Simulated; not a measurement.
# V_S (site 1) in SrAl2S4 (Cccm), charge 0, part 2 of 2

Wanted: the geometry of V_S (site 1) at charge 0 in SrAl2S4 (Cccm), and the states that it brings. We take a cell of 56 host atoms with 1 S taken out.

Plane-wave PAW DFT, PBEsol; relaxation and single points of a defect supercell.

So far: The starting structure; Relaxation, PBEsol.

**3. Levels and charges at this geometry**

Level of this step: plane-wave PAW DFT, PBEsol; single point of a neutral defect supercell on the structure relaxed with PBEsol.

The relaxed structure is kept and the sampling changed to a 2×2×2 shifted mesh. This run also reports how far each state near the gap is spread.

The sampling is now a 2×2×2 shifted mesh.

Contents of q0.point/input.yaml:

```yaml
crystal:
  checkpoint: "../q0.relax.run"
  host: checkpoint
basis:
  ecutwfc: 420
  xc_grid: 2
hamiltonian:
  xc: pbesol
kpoints:
  mp_grid: { grid: [2, 2, 2], shift: [0.5, 0.5, 0.5] }
scf:
  occupations: { method: fermi_dirac, width: 0.01 }
  max_iter: 100
output:
  forces: true
  eigenvalues: true
  charged_corrections:
    epsilon: [5.15, 4.65, 4.64]
    static_epsilon: [9.32, 8.46, 7.92]
    defect_position: [0.322457, 0.677543, 0.588355]
  eigenstates: { localisation: true }
  populations: true
  band_densities: [{ bands: [v1, v1] }, { bands: [c1, c1] }]
  write_density: true
  write_potential: true
  volumetric_format: npy
checkpoint:
  read: "../q0.relax.run"
  write: "../q0.point.run"
  compress: false
  write_wavefunctions: false
  write_every: 100000
```

Command:

```
$ dft run input.yaml --threads 4 --pin off --max-ram 6594MiB --backend cpu --events-out ev --progress --plain --runs-dir out
```

Numbers of over 12 decimals in the logs are rounded to 6 here.

Output:

```text
[...]
crystal.checkpoint: the structure is that of <dir>, a `relax` run, at its step 6: its result, under pbesol at a charge of 0 e; 55 atoms read, 0 with a starting moment; crystal.structure_sha256 for this input is
[...]
Crystal: 55 atoms, lattice volume = 1277.713 Å³
Basis set: ecut = 420 eV, 24919 PW (Γ), exchange–correlation on 200×162×160 points (8 copies of the dense FFT grid, shifted against one another)
Bands: 212, of which v1, the nominal top of the filled ones, is band 157 counted from 1 (156 counted from 0)
Symmetry: 1 space group operations
[...]
k-points: 4 of 8 (time reversal used)
[...]
Stability of the state it starts from, as read at its close in the unpolarized treatment: not read negative (Ritz values of 1 − χ₀K, real part plus size of imaginary part, from 1.1 to 1.7, by its mixing steps under no symmetry)
[...]
iter 1 solved again at ethr=1.25e-6 eV; its pass at ethr=3.10e-3 eV (dr2=3.93e-3 eV) is discarded
[...]
SCF iter   7: F=-63841.337010 eV  HF=-63841.337010 eV  |F-HF|=1.64e-8  |Δ(HF+E_count)|=   1.79e-7  Δρ=6.62e-7  dr2=1.44e-8  ethr=3.18e-11  ⟨swp⟩=10.2  Hψ=5706  notcnv=0
SCF 1 converged in 7 iterations: F = -63841.337010 eV  dr2 = 1.44e-8
[...]
SCF converged after 7 iterations
Free energy (F): -63841.337010 eV
[...]
Internal energy: -63841.337010 eV  (E = F + TS)
E sigma→0 (E₀):  -63841.337010 eV
Fermi energy:    6.569165 eV
[...]
--- Forces (eV/Å), atoms counted from 1 ---
  atom   1  Sr     0.00075320     0.00616896    -0.00325160
  atom   2  Sr    -0.00460598    -0.01039390     0.00278460
  [... 3 atoms left out ...]
  atom   6  Sr    -0.00412543    -0.01259892    -0.00380135
  [... 3 atoms left out ...]
  atom  10  Al    -0.04377898     0.00142984    -0.00097015
  [... 2 atoms left out ...]
  atom  13  Al     0.02138137     0.02419264    -0.00010306
  [... 14 atoms left out ...]
  atom  28  S     -0.00090856    -0.02212358     0.00010984
  atom  29  S     -0.02310720     0.02851624    -0.00094310
  atom  30  S      0.06560040    -0.00159753     0.00074515
  [... 14 atoms left out ...]
  atom  45  S      0.01029939    -0.00851866     0.03750380
  [... 6 atoms left out ...]
  atom  52  S     -0.02998361    -0.01194987    -0.04271737
  [... 2 atoms left out ...]
  atom  55  S      0.00836411    -0.00846693    -0.03658785
  max |Σ_I F_I| component: 1.30e-5 eV/Å
--- Band table (eV) ---
[...]
[... further k-points left out ...]
--- Löwdin populations: 55 sites ---
  site symbol       q [e]
     0     Sr      8.3263
     1     Sr      8.3173
  [... 3 atoms left out ...]
     5     Sr      8.3173
  [... 3 atoms left out ...]
     9     Al      2.7478
  [... 2 atoms left out ...]
    12     Al      2.7302
  [... 14 atoms left out ...]
    27      S      6.5996
    28      S      6.5877
    29      S      6.5774
  [... 14 atoms left out ...]
    44      S      6.5686
  [... 6 atoms left out ...]
    51      S      6.5712
  [... 2 atoms left out ...]
    54      S      6.5686
  spilling = 0.012405 (of n_electrons = 314.000000)
--- Band densities, each state counted as filled ---
  window                                       electrons  max residual (eV)  cut levels
  bands: [v1, v1]                               2.000000             3.4e-9           0
  bands: [c1, c1]                               2.000000             3.0e-4           0
```

It took 26 s on 4 threads of AMD EPYC 9R45, shared host; peak memory 4.7 GiB; 99 s of CPU time.

Under PBEsol at a 2×2×2 shifted mesh the largest force component on this structure is 0.07 eV/Å.

States next to the filling edge at the first k-point, on the run's own zero (eigenstates.tsv). The participation number counts the atoms that a state is spread over, of 55; bands count from 0.

| spin | band | energy (eV) | occupation | participation | largest share on | share |
| --- | --- | --- | --- | --- | --- | --- |
| both | 151 | 4.038 | 2.00 | 29.9 | S26 | 0.08 |
| both | 152 | 4.081 | 2.00 | 19.9 | S26 | 0.11 |
| both | 153 | 4.122 | 2.00 | 29.7 | S42 | 0.06 |
| both | 154 | 4.143 | 2.00 | 24.4 | S35 | 0.06 |
| both | 155 | 4.181 | 2.00 | 21.1 | S28 | 0.09 |
| both | 156 | 5.266 | 2.00 | 6.4 | Al13 | 0.26 |
| both | 157 | 7.843 | 0.00 | 12.0 | Al13 | 0.20 |
| both | 158 | 8.237 | 0.00 | 21.8 | Al13 | 0.13 |
| both | 159 | 8.294 | 0.00 | 38.6 | Sr6 | 0.07 |
| both | 160 | 8.345 | 0.00 | 46.4 | Al9 | 0.04 |
| both | 161 | 8.414 | 0.00 | 46.4 | Sr2 | 0.04 |

Under PBEsol at the first k-point of a 2×2×2 shifted mesh, the highest filled state is spread over 6 of 55 atoms, and the lowest empty one, 2.58 eV above it, is spread over 12 of 55 atoms.

Valence electrons by atom (Löwdin), nearest atoms first, with the excess over far atoms of the same element, which can also hold differences between inequivalent host sites (the log counts sites from 0):

```
atom  distance from the centre (Å)  electrons  excess
Al13                          2.01      2.730   0.278
Al10                          2.18      2.748   0.296
 Sr6                          3.12      8.317  -0.007
 Sr2                          3.12      8.317  -0.007
 S29                          3.19      6.588   0.018
 S28                          3.54      6.600   0.030
 S30                          3.65      6.577   0.008
 S55                          3.69      6.569  -0.001
```

Smooth density of the highest filled band in the ab plane at fractional z = 0.591, through the centre, with atoms of Sr and Al and S within 0.45 Å of it.

Ten even steps from '0' (0.00 Å⁻³) to '9' (0.15 Å⁻³), each cell a mean:
```
00000000000000000000000000000000000000000
00000000000000000000000000000000000000000
00000001110000000000000000000000000000000
00000001442100000000000000000000000000000
00000013786321000000000000000000000000000
00000014798532100000000000000000000000000
00000002478743110000000000000000000000000
00000000235553210000000000000000000000000
00000000012333210000000000000000000000000
00000000000122110000000000000000000000000
00000000000000100000000000000000000000000
00000000000000000000000000000000000000000
00000000000000000000000000000000000000000
00000000000000000000000000000000000000000
00000000000000000000000000000000000000000
00000000000000000000000000000000000000000
00000000000000000000000000000000000000000
00000000000000000000000000000000000000000
00000000000000000000000000000000000000000
00000000000000000000000000000000000000000
00000000000000000000000000000000000000000
00000000000000000000000000000000000000000
00000000000000000000000000000000000000000
00000000000000000000000000000000000000000
```
Columns run along a (14.7 Å), rows up along b (12.0 Å). Atoms in or near the plane, at fractional coordinates: Sr at (0.37, 0.88), Sr at (0.88, 0.37), Al at (0.13, 0.87), Al at (0.62, 0.38), Al at (0.13, 0.37), Al at (0.63, 0.87), S at (0.82, 0.18), S at (0.34, 0.16), S at (0.84, 0.66).

Smooth density of the lowest empty band in the ab plane at fractional z = 0.591, through the centre, with atoms of Sr and Al and S within 0.45 Å of it.

Ten steps, logarithmic in the rise over the least value, from '0' (0.000 Å⁻³) to '9' (0.066 Å⁻³), each cell a mean:
```
00011222211112113321110000000000000001111
00234566543211114543211110000000000001111
00246678987554212554211000000000000001111
00246668998765423322211000000000000011110
00035778999876532442000000000000000001110
00013567888765431133200000000000000001111
00001234565543221112210000000001101100111
00000011122111111111110000000000100110000
00000000123444332211100000000000011000000
00001110123455544322110001000000001000000
00000121113455555432210001100111110000000
00000011112344555443210000000112221000000
11111000001123344433210000100012343101111
11111000000011233332100000111001245412111
00111100000000112222100011111100013312311
11111110000000001111100012111210000122211
22222221100000000000000012222210000123112
44332222110100000000000000111111000001013
34443211100121100000000000000011111100002
13443210000111110000000000000001222210000
00122100000011000000000000000000133321000
11234432100011100000000000000000012321000
11356775421110011000000000000000000011000
00124666532211011111000000000000000000111
```
Columns run along a (14.7 Å), rows up along b (12.0 Å). Atoms in or near the plane, at fractional coordinates: Sr at (0.37, 0.88), Sr at (0.88, 0.37), Al at (0.13, 0.87), Al at (0.62, 0.38), Al at (0.13, 0.37), Al at (0.63, 0.87), S at (0.82, 0.18), S at (0.34, 0.16), S at (0.84, 0.66).

Electrostatic potential energy in the ab plane at fractional z = 0.591, through the centre, with atoms of Sr and Al and S within 0.45 Å of it. With pseudopotentials it is smooth inside the atoms' cores, unlike the true potential.

Ten even steps from '0' (-33 eV) to '9' (10 eV), each cell a mean:
```
99877788899876557899999877888999999999999
99754567999873001589998755568999999999999
99855665789985000047999865555799999999999
99975575579997400005899975555589999999999
99998655568999863115789998654578999999999
99999987789999988767789999877777789999999
99999999999999999988899999999885113799999
99999999999999999999999999999996101169999
99877899999999999999998767899999611027999
99874479999999999999999743589999974236999
99986347999999999999999863258999999888999
99998767899999999999999887567999888899999
99887788999999999999998767788999876678999
99865567899999999999997545568999862014789
99875555689999999999998656656899872000268
89986555478999999999999865654689986200027
89998754468999999999999987555688998741026
89999987777778999999999999877775568887667
89999999986202589999999999999973002699888
99999999998301038999999999999995111169999
99887899999830005899999878999999620037999
99874479999986325899999754589999985457999
99985337999999888899999874358999999999999
99998656899888889999999987667999999999999
```
Columns run along a (14.7 Å; values clipped at the 3rd and 97th percentile), rows up along b (12.0 Å). Atoms in or near the plane, at fractional coordinates: Sr at (0.37, 0.88), Sr at (0.88, 0.37), Al at (0.13, 0.87), Al at (0.62, 0.38), Al at (0.13, 0.37), Al at (0.63, 0.87), S at (0.82, 0.18), S at (0.34, 0.16), S at (0.84, 0.66).

**4. A twin run**

The first relaxation is repeated from undisplaced atoms, with a change in its input.

Contents of q0.try2/input.yaml:

```yaml
crystal:
  lattice:
    - [0.0, 10.36681639, 10.41477586]
    - [5.91708552, 0.0, 10.41477586]
    - [5.91708552, 10.36681639, 0.0]
  atoms:
    - { symbol: Sr, position: [0.375, 0.875, 0.125] }
    - { symbol: Sr, position: [0.375, 0.875, 0.625] }
    - { symbol: Sr, position: [0.875, 0.375, 0.125] }
[... 3 atom lines left out ...]
    - { symbol: Sr, position: [0.625, 0.125, 0.375] }
[... 3 atom lines left out ...]
    - { symbol: Al, position: [0.61860937, 0.38139063, 0.11981373] }
[... 1 atom line left out ...]
    - { symbol: Al, position: [0.38139063, 0.61860937, 0.38018627] }
    - { symbol: Al, position: [0.38139063, 0.61860937, 0.88018627] }
    - { symbol: Al, position: [0.88139063, 0.11860937, 0.38018627] }
[... 13 atom lines left out ...]
    - { symbol: S, position: [0.17636382, 0.82363618, 0.40893285] }
    - { symbol: S, position: [0.17636382, 0.82363618, 0.90893285] }
    - { symbol: S, position: [0.67636382, 0.32363618, 0.40893285] }
[... 14 atom lines left out ...]
    - { symbol: S, position: [0.08256905, 0.08256905, 0.66743095] }
[... 7 atom lines left out ...]
    - { symbol: S, position: [0.41743095, 0.41743095, 0.83256905] }
[... 1 atom line left out ...]
    - { symbol: S, position: [0.91743095, 0.91743095, 0.83256905] }
  supercell: [1, 1, 1]
  defects: [{ vacancy: 25 }]
basis:
  ecutwfc: 420
  xc_grid: 2
hamiltonian:
  xc: pbesol
kpoints:
  mp_grid: { grid: [1, 1, 1] }
scf:
  occupations: { method: fermi_dirac, width: 0.01 }
  max_iter: 100
output:
  forces: true
  charged_corrections:
    epsilon: [5.15, 4.65, 4.64]
    static_epsilon: [9.32, 8.46, 7.92]
    defect_position: [0.322457, 0.677543, 0.588355]
relax:
  f_tol: 0.02
  max_steps: 40
  escape_saddle: false
```

Output:

```text
[...]
Crystal: 55 atoms, lattice volume = 1277.713 Å³
Basis set: ecut = 420 eV, 24919 PW (Γ), exchange–correlation on 200×162×160 points (8 copies of the dense FFT grid, shifted against one another)
Bands: 212, of which v1, the nominal top of the filled ones, is band 157 counted from 1 (156 counted from 0)
Symmetry: 2 space group operations
[...]
k-points: 1
[...]
SCF iter   1: F=—  HF=-63840.910321 eV  |F-HF|=—  |Δ(HF+E_count)|=         —  Δρ=3.80e-3  dr2=3.57e-1  ethr=1.77e-3  ⟨swp⟩=10.0  Hψ=1220  notcnv=0  defer=25
[...]
SCF iter   6: F=-63840.813475 eV  HF=-63840.813476 eV  |F-HF|=7.70e-7  |Δ(HF+E_count)|=   1.00e-5  Δρ=1.06e-5  dr2=4.02e-6  ethr=3.18e-9  ⟨swp⟩=5.0  Hψ=680  notcnv=0
SCF 1 converged in 6 iterations: F = -63840.813475 eV  dr2 = 4.02e-6
[...]
relax step   1: F+E_penalty+E_count = -63840.81347520 eV  Δ(F+E_penalty+E_count) = +0.000e0 eV  max|allowed force component| = 1.407e0 eV/Å  Δτ_max = 0.0000 Å  (6 SCF iters, dr2 threshold 1.00e-5 eV, accepted)
[...]
relax step   2: F+E_penalty+E_count = -63841.14472730 eV  Δ(F+E_penalty+E_count) = -3.313e-1 eV  max|allowed force component| = 2.510e-1 eV/Å  Δτ_max = 0.1947 Å  (5 SCF iters, dr2 threshold 1.00e-4 eV, accepted)
[...]
relax step   5: F+E_penalty+E_count = -63841.18938350 eV  Δ(F+E_penalty+E_count) = -1.226e-3 eV  max|allowed force component| = 1.917e-2 eV/Å  Δτ_max = 0.0078 Å  (5 SCF iters, accepted)
NSCF: frozen V_eff on 1 k-points
[...]
SCF converged after 5 iterations
Free energy (F): -63841.189384 eV
[...]
Internal energy: -63841.189384 eV  (E = F + TS)
E sigma→0 (E₀):  -63841.189384 eV
Fermi energy:    6.559316 eV
[...]
--- Forces (eV/Å), atoms counted from 1 ---
  atom   1  Sr    -0.00477297    -0.00047216     0.00041600
  atom   2  Sr     0.00964843     0.00672468     0.00114121
  [... 3 atoms left out ...]
  atom   6  Sr     0.00964843     0.00672468    -0.00114121
  [... 3 atoms left out ...]
  atom  10  Al     0.00522747    -0.01690352     0.00000000
  [... 1 atom left out ...]
  atom  12  Al    -0.00200726     0.00280193     0.00000000
  atom  13  Al     0.00649978     0.01079842     0.00000000
  [... 14 atoms left out ...]
  atom  28  S     -0.00086605    -0.00458819     0.00000000
  atom  29  S      0.00342474     0.00067064     0.00000000
  atom  30  S     -0.00720805     0.00094436     0.00000000
  [... 14 atoms left out ...]
  atom  45  S     -0.00507103     0.00464645     0.00218754
  [... 9 atoms left out ...]
  atom  55  S     -0.00507103     0.00464645    -0.00218754
  max |Σ_I F_I| component: 1.35e-4 eV/Å
--- Band table (eV) ---
[...]
--- Relaxed structure (5 steps of the walk, 5 accepted, 0 SCFs on fresh bases) ---
  F+E_penalty+E_count = -63841.18938350 eV   max|allowed force component| = 1.917e-2 eV/Å
  atoms:
    - { symbol: Sr, position: [0.373748, 0.872650, 0.127581] }
    - { symbol: Sr, position: [0.373532, 0.879874, 0.625259] }
    [... 3 atoms left out ...]
    - { symbol: Sr, position: [0.120126, 0.626468, 0.878666] }
    [... 3 atoms left out ...]
    - { symbol: Al, position: [0.132167, 0.867833, 0.612159] }
    [... 1 atom left out ...]
    - { symbol: Al, position: [0.621169, 0.378831, 0.616346] }
    - { symbol: Al, position: [0.366202, 0.633798, 0.404042] }
    [... 14 atoms left out ...]
    - { symbol: S, position: [0.168075, 0.831925, 0.406374] }
    - { symbol: S, position: [0.178853, 0.821147, 0.900671] }
    - { symbol: S, position: [0.678477, 0.321523, 0.406212] }
    [... 14 atoms left out ...]
    - { symbol: S, position: [0.086718, 0.076214, 0.665918] }
    [... 9 atoms left out ...]
    - { symbol: S, position: [0.923786, 0.913282, 0.828850] }
```

Elapsed: 10 s, on 4 threads; peak memory 1.3 GiB; 36 s of CPU time.

The change under test: symmetric start. Keys that steer the run, such as step limits, occupations and the start, can differ too, as the input shows.

Step by step:

```
step  energy less that of the first step (eV)  largest force component (eV/Å)
   1                                   0.0000                          1.4067
   2                                  -0.3313                          0.2510
   3                                  -0.3407                          0.1676
   4                                  -0.3747                          0.0436
   5                                  -0.3759                          0.0192
```

Forces are held to the 2 operations that the run works with; a distortion that breaks them can't arise in this run.

The atoms that moved most (Å):

```csv
atom,dx,dy,dz,length
Al13,0.231,0.090,0.000,0.248
Al10,-0.126,0.061,0.000,0.140
S46,0.115,0.067,-0.032,0.136
S52,0.115,0.067,0.032,0.136
S28,0.034,-0.112,0.000,0.117
S29,-0.064,-0.060,0.000,0.087
Al11,0.075,0.028,0.000,0.080
S53,-0.031,-0.068,0.002,0.074
```

With the change (symmetric start) the relaxation ends 0.001 eV above the first, level with it.

**5. Outcome**

```
charge                                                                 : 0
total moment                                                           : none, the run has no spin polarisation
energy gained in the first finished relaxation of this state as set up : 1.05 eV, from the randomly displaced start
largest displacement from the ideal sites                              : 0.26 Å
atoms nearest to the centre                                            : Al 2.01, Al 2.18, Sr 3.12, Sr 3.12, S 3.19, S 3.54 Å
highest filled state at the first k-point                              : spread over 6 of 55 atoms
lowest empty state at the first k-point                                : 2.58 eV above it, spread over 12 of 55 atoms
```

What this shows: At charge 0 the cell relaxes by 1.05 eV from its start (a figure that depends in part on that start) in its first finished relaxation; after the last one (PBEsol) atoms stand up to 0.26 Å from the ideal sites; at the first k-point the highest filled state is spread over 6 of 55 atoms and the lowest empty one lies 2.58 eV above it. place-levels (PBEsol) holds charge 0 at 0 μB, and puts (+1/0) at 1.35 eV and (0/−1) at 3.45 eV above the valence top, with a gap of 3.80 eV. The energy fell by 1.050 eV from the randomly displaced start; against the sites as typed, Al13 ends farthest off, by 0.26 Å, once the mean shift is taken out. With the change (symmetric start) the relaxation ends 0.001 eV above the first, level with it. Keep in mind: PBEsol makes the gap too small and tends to spread out bound carriers.

[Logs are printed without paths, hosts, clocks, repeated set-up lines and the standing remarks that a program may print on its own settings, such as how far it seeks lower states.]

[Hosts, paths, dates, database ids (printed as entryN), source tags and the programs' standing remarks are cut or masked in the printed files.]

[A defect's name tells the site on which it was built; relaxed atoms can leave that site.]

[For some hosts the program warned that the k-mesh of the response run may be too coarse for force constants and the static dielectric constant; such warnings are not shown here.]
